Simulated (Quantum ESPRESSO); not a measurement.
# PbSe (Fm-3m): thermal conductivity from displaced supercells

Wanted: κ(T) of PbSe with its sensitivity to mesh, solver and scattering.

Measurements to reproduce:
- thermal conductivity 2 W/m/K near room temperature (given in “Combining the AFLOW GIBBS and Elastic Libraries to efficiently and robustly screen thermo-mechanical properties of solids”, 2017, arXiv:1611.05714)
- thermal conductivity 2 W/m/K near room temperature (given in “Predicting the lattice thermal conductivity of solids by solving the Boltzmann transport equation: AFLOW - AAPL an automated, accurate and efficient framework”, 2017, arXiv:1611.05481)

Method: DFT LDA, scalar-relativistic, plane waves, GBRV ultrasoft pseudopotentials, in Quantum ESPRESSO 7.5.

### Step 1. Starting point

It takes space group Fm-3m (No. 225, cubic). The conventional cell has a = 6.121 Å, b = 6.121 Å, c = 6.121 Å, α = 90.00°, β = 90.00°, γ = 90.00°. Nearest to Pb lie 6 Se at 3.06 Å. Se has 6 Pb at 3.06 Å nearest. Farther neighbours and most contacts between anions are not listed.

As a file:

```cif
data_structure
_symmetry_space_group_name_H-M 'Fm-3m'
_symmetry_Int_Tables_number 225
_cell_length_a 6.1213
_cell_length_b 6.1213
_cell_length_c 6.1213
_cell_angle_alpha 90.000
_cell_angle_beta 90.000
_cell_angle_gamma 90.000
_cell_volume 229.37
loop_
_atom_site_label
_atom_site_type_symbol
_atom_site_symmetry_multiplicity
_atom_site_Wyckoff_symbol
_atom_site_fract_x
_atom_site_fract_y
_atom_site_fract_z
_atom_site_occupancy
Pb1 Pb 4 a 0.00000 0.00000 0.00000 1
Se1 Se 4 b 0.50000 0.00000 0.00000 1
```

### Step 2. A first coarse run

A cheap single point shows whether the cell is a metal or an insulator and how far it is from rest; that sets the k-mesh and the occupations of what follows.

Contents of probe.in:

```
&control
   calculation = 'scf'
   prefix = 'x'
   outdir = './tmp'
   pseudo_dir = './pseudo'
   tprnfor = .true.
   tstress = .true.
   verbosity = 'high'
/
&system
   ibrav = 0
   nat = 2
   ntyp = 2
   ecutwfc = 40.0
   ecutrho = 240.0
   occupations = 'smearing'
   smearing = 'gaussian'
   degauss = 0.01
/
&electrons
   conv_thr = 1.0d-07
   mixing_beta = 0.7
   electron_maxstep = 100
/
ATOMIC_SPECIES
 Pb    207.2000  Pb.upf
 Se     78.9710  Se.upf
CELL_PARAMETERS angstrom
     0.000000000    3.060650000    3.060650000
     3.060650000    0.000000000    3.060650000
     3.060650000    3.060650000    0.000000000
ATOMIC_POSITIONS crystal
 Pb     0.000000000   0.000000000   0.000000000
 Se     0.500000000   0.500000000   0.500000000
K_POINTS automatic
 6 6 6 0 0 0
```

On the command line:

```sh
> OMP_NUM_THREADS=1 mpirun -n 8 pw.x -nk 8 -in probe.in > probe.out
```

What it wrote:

```text
Program PWSCF v.7.5

     This program is part of the open-source Quantum ESPRESSO suite
     for quantum simulation of materials; please cite
         "P. Giannozzi et al., J. Phys.:Condens. Matter 21 395502 (2009);
         "P. Giannozzi et al., J. Phys.:Condens. Matter 29 465901 (2017);
         "P. Giannozzi et al., J. Chem. Phys. 152 154105 (2020);
     in publications or presentations arising from this work. More details at

     Message from routine setup:
     using ibrav=0 with symmetry is DISCOURAGED, use correct ibrav instead

     G-vector sticks info
     --------------------
     sticks:   dense  smooth     PW     G-vecs:    dense   smooth      PW
     Sum        1111     745    223                24309    13323    2229

     Using Slab Decomposition

     bravais-lattice index     =            0
     lattice parameter (alat)  =       8.1795  a.u.
     unit-cell volume          =     386.9614 (a.u.)^3
     number of atoms/cell      =            2
     number of atomic types    =            2
     number of electrons       =        20.00
     number of Kohn-Sham states=           14
     kinetic-energy cutoff     =      40.0000  Ry
     charge density cutoff     =     240.0000  Ry
     scf convergence threshold =      1.0E-07
     mixing beta               =       0.7000
     number of iterations used =            8  plain     mixing
     Exchange-correlation= SLA  PZ   NOGX NOGC
                           (   1   1   0   0   0   0   0)

     celldm(1)=   8.179515  celldm(2)=   0.000000  celldm(3)=   0.000000
     celldm(4)=   0.000000  celldm(5)=   0.000000  celldm(6)=   0.000000

     crystal axes: (cart. coord. in units of alat)
               a(1) = (   0.000000   0.707107   0.707107 )
               a(2) = (   0.707107   0.000000   0.707107 )
               a(3) = (   0.707107   0.707107   0.000000 )

     reciprocal axes: (cart. coord. in units 2 pi/alat)
               b(1) = ( -0.707107  0.707107  0.707107 )
               b(2) = (  0.707107 -0.707107  0.707107 )
               b(3) = (  0.707107  0.707107 -0.707107 )

     PseudoPot. # 1 for Pb read from file:
     ./pseudo/Pb.upf
     Pseudo is Ultrasoft + core correction, Zval = 14.0
     Using radial grid of  899 points,  6 beta functions with:
                l(1) =   0
                l(2) =   0
                l(3) =   1
                l(4) =   1
                l(5) =   2
                l(6) =   2
     Q(r) pseudized with  6 coefficients,  rinner =    1.000   1.000   1.000
                                                       1.000   1.000

     PseudoPot. # 2 for Se read from file:
     ./pseudo/Se.upf
     Pseudo is Ultrasoft + core correction, Zval =  6.0
     Using radial grid of  877 points,  6 beta functions with:
                l(1) =   0
                l(2) =   0
                l(3) =   1
                l(4) =   1
                l(5) =   2
                l(6) =   2
     Q(r) pseudized with  8 coefficients,  rinner =    1.300   1.300   1.300
                                                       1.300   1.300

     atomic species   valence    mass     pseudopotential
     Pb               14.00   207.20000     Pb( 1.00)
     Se                6.00    78.97100     Se( 1.00)

     48 Sym. Ops., with inversion, found

                                    s                        frac. trans.

      isym =  1     identity

 cryst.   s( 1) = (     1          0          0      )
                  (     0          1          0      )
                  (     0          0          1      )

 cart.    s( 1) = (  1.0000000 -0.0000000  0.0000000 )
                  ( -0.0000000  1.0000000  0.0000000 )
                  ( -0.0000000  0.0000000  1.0000000 )

      isym =  2     180 deg rotation - cart. axis [0,0,1]

 cryst.   s( 2) = (     0          1         -1      )
                  (     1          0         -1      )
                  (     0          0         -1      )

 cart.    s( 2) = ( -1.0000000  0.0000000  0.0000000 )
                  (  0.0000000 -1.0000000  0.0000000 )
                  (  0.0000000 -0.0000000  1.0000000 )

      isym =  3     180 deg rotation - cart. axis [0,1,0]

 cryst.   s( 3) = (     0         -1          1      )
                  (     0         -1          0      )
                  (     1         -1          0      )

 cart.    s( 3) = ( -1.0000000 -0.0000000 -0.0000000 )
                  (  0.0000000  1.0000000 -0.0000000 )
                  (  0.0000000  0.0000000 -1.0000000 )

      isym =  4     180 deg rotation - cart. axis [1,0,0]

 cryst.   s( 4) = (    -1          0          0      )
                  (    -1          0          1      )
                  (    -1          1          0      )

 cart.    s( 4) = (  1.0000000  0.0000000 -0.0000000 )
                  ( -0.0000000 -1.0000000 -0.0000000 )
                  ( -0.0000000 -0.0000000 -1.0000000 )

      isym =  5     180 deg rotation - cart. axis [1,1,0]

 cryst.   s( 5) = (    -1          0          1      )
[...]
cart.    s( 5) = ( -0.0000000  1.0000000 -0.0000000 )
[...]
isym =  6     180 deg rotation - cart. axis [1,-1,0]

 cryst.   s( 6) = (     0         -1          0      )
[...]
cart.    s( 6) = (  0.0000000 -1.0000000 -0.0000000 )
[...]
isym =  7      90 deg rotation - cart. axis [0,0,-1]

 cryst.   s( 7) = (     0          1          0      )
[...]
cart.    s( 7) = (  0.0000000  1.0000000  0.0000000 )
[...]
isym =  8      90 deg rotation - cart. axis [0,0,1]

 cryst.   s( 8) = (     1          0         -1      )
[...]
cart.    s( 8) = ( -0.0000000 -1.0000000  0.0000000 )
[...]
isym =  9     180 deg rotation - cart. axis [1,0,1]

 cryst.   s( 9) = (    -1          1          0      )
[...]
cart.    s( 9) = (  0.0000000  0.0000000  1.0000000 )
[...]
isym = 10     180 deg rotation - cart. axis [-1,0,1]

 cryst.   s(10) = (     0          0         -1      )
[...]
cart.    s(10) = ( -0.0000000  0.0000000 -1.0000000 )
[...]
isym = 11      90 deg rotation - cart. axis [0,1,0]

 cryst.   s(11) = (     0          0          1      )
[...]
cart.    s(11) = ( -0.0000000 -0.0000000  1.0000000 )
[...]
isym = 12      90 deg rotation - cart. axis [0,-1,0]

 cryst.   s(12) = (     1         -1          0      )
[...]
5.5961   7.0141   9.7416  12.3096  12.3096  12.9892

     occupation numbers
     1.0000   1.0000   1.0000   1.0000   1.0000   1.0000   1.0000   1.0000
     1.0000   1.0000   0.0000   0.0000   0.0000   0.0000

          k = 0.3536 0.1179-0.1179 (  1651 PWs)   bands (ev):

    -8.9272  -8.8879  -8.8866  -8.8635  -8.8566  -5.0912  -0.0230   5.4574
     5.4814   6.4586   9.7442  11.4171  11.6344  13.3152

     occupation numbers
     1.0000   1.0000   1.0000   1.0000   1.0000   1.0000   1.0000   1.0000
     1.0000   1.0000   0.0000   0.0000   0.0000   0.0000

          k =-0.2357-0.4714 0.4714 (  1653 PWs)   bands (ev):

    -8.9345  -8.8979  -8.8791  -8.8590  -8.8485  -4.6449  -0.7815   5.0554
     5.7439   6.3868   9.5776  10.5161  11.2190  14.7477

     occupation numbers
     1.0000   1.0000   1.0000   1.0000   1.0000   1.0000   1.0000   1.0000
     1.0000   1.0000   0.0000   0.0000   0.0000   0.0000

          k =-0.1179-0.3536 0.3536 (  1644 PWs)   bands (ev):

    -8.9212  -8.9028  -8.8763  -8.8587  -8.8574  -4.7655  -0.6556   4.7405
     6.2894   7.1386   8.8985   9.8059  11.7164  15.1910

     occupation numbers
     1.0000   1.0000   1.0000   1.0000   1.0000   1.0000   1.0000   1.0000
     1.0000   1.0000   0.0000   0.0000   0.0000   0.0000

          k = 0.0000-0.2357 0.2357 (  1646 PWs)   bands (ev):

[...]
occupation numbers
[...]
k = 0.4714 0.0000-0.0000 (  1668 PWs)   bands (ev):

[...]
occupation numbers
[...]
k =-0.1179-0.5893 0.5893 (  1662 PWs)   bands (ev):

[...]
occupation numbers
[...]
k =-0.0000-0.4714 0.4714 (  1668 PWs)   bands (ev):

[...]
occupation numbers
[...]
k =-0.7071 0.0000 0.0000 (  1660 PWs)   bands (ev):

    -9.0185  -8.9032  -8.8656  -8.8382  -8.8382  -4.3556   0.3294   2.8333
[...]
occupation numbers
     1.0000   1.0000   1.0000   1.0000   1.0000   1.0000   1.0000   1.0000
[...]
k =-0.2357-0.4714 0.7071 (  1657 PWs)   bands (ev):

    -8.9529  -8.8879  -8.8848  -8.8560  -8.8507  -4.6774  -0.3427   4.3847
[...]
occupation numbers
     1.0000   1.0000   1.0000   1.0000   1.0000   1.0000   1.0000   1.0000
     1.0000   1.0000   0.0000   0.0000   0.0000   0.0000

          k =-0.1179-0.3536 0.5893 (  1652 PWs)   bands (ev):

    -8.9625  -8.8915  -8.8715  -8.8678  -8.8440  -4.4323  -0.5341   4.0490
     4.2593   7.0282   9.3657  12.0511  12.4337  15.1863

     occupation numbers
     1.0000   1.0000   1.0000   1.0000   1.0000   1.0000   1.0000   1.0000
     1.0000   1.0000   0.0000   0.0000   0.0000   0.0000

          k =-0.7071 0.2357 0.0000 (  1646 PWs)   bands (ev):

    -8.9916  -8.8877  -8.8792  -8.8552  -8.8382  -4.3339  -0.1557   3.1931
     4.0545   6.2010  10.6980  12.1555  13.2403  14.2961

     occupation numbers
     1.0000   1.0000   1.0000   1.0000   1.0000   1.0000   1.0000   1.0000
     1.0000   1.0000   0.0000   0.0000   0.0000   0.0000

     the Fermi energy is     7.9064 ev

!    total energy              =    -207.29383130 Ry
     estimated scf accuracy    <       0.00000002 Ry
     smearing contrib. (-TS)   =      -0.00012945 Ry
     internal energy E=F+TS    =    -207.29370186 Ry

     The total energy is F=E-TS. E is the sum of the following terms:
     one-electron contribution =     -39.78771637 Ry
     hartree contribution      =      32.66012189 Ry
     xc contribution           =     -92.38530367 Ry
     ewald contribution        =    -107.78080371 Ry

     convergence has been achieved in   7 iterations

     negative rho (up, down):  1.519E-02 0.000E+00

     Forces acting on atoms (cartesian axes, Ry/au):

     atom    1 type  1   force =     0.00000000    0.00000000    0.00000000
     atom    2 type  2   force =    -0.00000000    0.00000000    0.00000000
     The non-local contrib.  to forces
     atom    1 type  1   force =    -0.00000000    0.00000000   -0.00000000
     atom    2 type  2   force =    -0.00000000   -0.00000000    0.00000000
     The ionic contribution  to forces
     atom    1 type  1   force =    -0.00000000   -0.00000000   -0.00000000
     atom    2 type  2   force =    -0.00000000    0.00000000   -0.00000000
     The local contribution  to forces
     atom    1 type  1   force =     0.00000000    0.00000000    0.00000000
     atom    2 type  2   force =     0.00000000   -0.00000000    0.00000000
     The core correction contribution to forces
     atom    1 type  1   force =     0.00000000    0.00000000    0.00000000
     atom    2 type  2   force =     0.00000000    0.00000000    0.00000000
     The Hubbard contrib.    to forces
     atom    1 type  1   force =     0.00000000    0.00000000    0.00000000
     atom    2 type  2   force =     0.00000000    0.00000000    0.00000000
     The SCF correction term to forces
     atom    1 type  1   force =     0.00000000   -0.00000000    0.00000000
     atom    2 type  2   force =    -0.00000000    0.00000000    0.00000000

     Total force =     0.000000     Total SCF correction =     0.000000

     Computing stress (Cartesian axis) and pressure

     negative rho (up, down):  1.519E-02 0.000E+00
          total   stress  (Ry/bohr**3)                   (kbar)     P=      -23.12
  -0.00015717   0.00000000   0.00000000          -23.12        0.00        0.00
   0.00000000  -0.00015717   0.00000000            0.00      -23.12        0.00
   0.00000000   0.00000000  -0.00015717            0.00        0.00      -23.12

     kinetic stress (kbar)   8144.31      0.00     -0.00
                               -0.00   8144.31      0.00
                                0.00      0.00   8144.31

     local   stress (kbar)   -223.19     -0.00      0.00
                               -0.00   -223.19      0.00
                                0.00      0.00   -223.19

     nonloc. stress (kbar)   5800.73     -0.00     -0.00
                               -0.00   5800.73     -0.00
                               -0.00     -0.00   5800.73

     hartree stress (kbar)   4138.63     -0.00     -0.00
                               -0.00   4138.63     -0.00
                               -0.00     -0.00   4138.63

     exc-cor stress (kbar)  23567.07      0.00      0.00
                                0.00  23567.07      0.00
                                0.00      0.00  23567.07

     corecor stress (kbar) -27792.88      0.00     -0.00
                                0.00 -27792.88     -0.00
                               -0.00     -0.00 -27792.88

     ewald   stress (kbar) -13657.78      0.00      0.00
                                0.00 -13657.78      0.00
                                0.00      0.00 -13657.78

     hubbard stress (kbar)      0.00      0.00      0.00
                                0.00      0.00      0.00
                                0.00      0.00      0.00

     DFT-D   stress (kbar)      0.00      0.00      0.00
[...]
XDM     stress (kbar)      0.00      0.00      0.00
[...]
dft-nl  stress (kbar)      0.00      0.00      0.00
                                0.00      0.00      0.00
                                0.00      0.00      0.00

     TS-vdW  stress (kbar)      0.00      0.00      0.00
                                0.00      0.00      0.00
                                0.00      0.00      0.00

     MDB     stress (kbar)      0.00      0.00      0.00
                                0.00      0.00      0.00
                                0.00      0.00      0.00

     3D-RISM stress (kbar)      0.00      0.00      0.00
                                0.00      0.00      0.00
                                0.00      0.00      0.00

     Writing all to output data dir ./tmp/x.save/ :
     XML data file, charge density, pseudopotentials, collected wavefunctions

   JOB DONE.
```

Elapsed: 2.5 s, on 8 MPI ranks of Arm Neoverse V1, shared host.

This step gave:

```
volume per atom   : 28.67 Å³
pressure          : -2.312 GPa
gap on the k-mesh : 0.1883 eV
```

The start is under -2.3 GPa at this level and looks like an insulator or semiconductor on this mesh.

(Part 1 of 4 ends here.)

[Logs are printed without paths, hosts, clocks, repeated set-up lines and the standing remarks that a program may print on its own settings, such as how far it seeks lower states.]

[Hosts, paths, dates, database ids (printed as entryN), source tags and the programs' standing remarks are cut or masked in the printed files.]

[A step with changed settings may run another functional than the one named; its input shows which.]

[Of the runs on displaced cells, only some may be shown.]
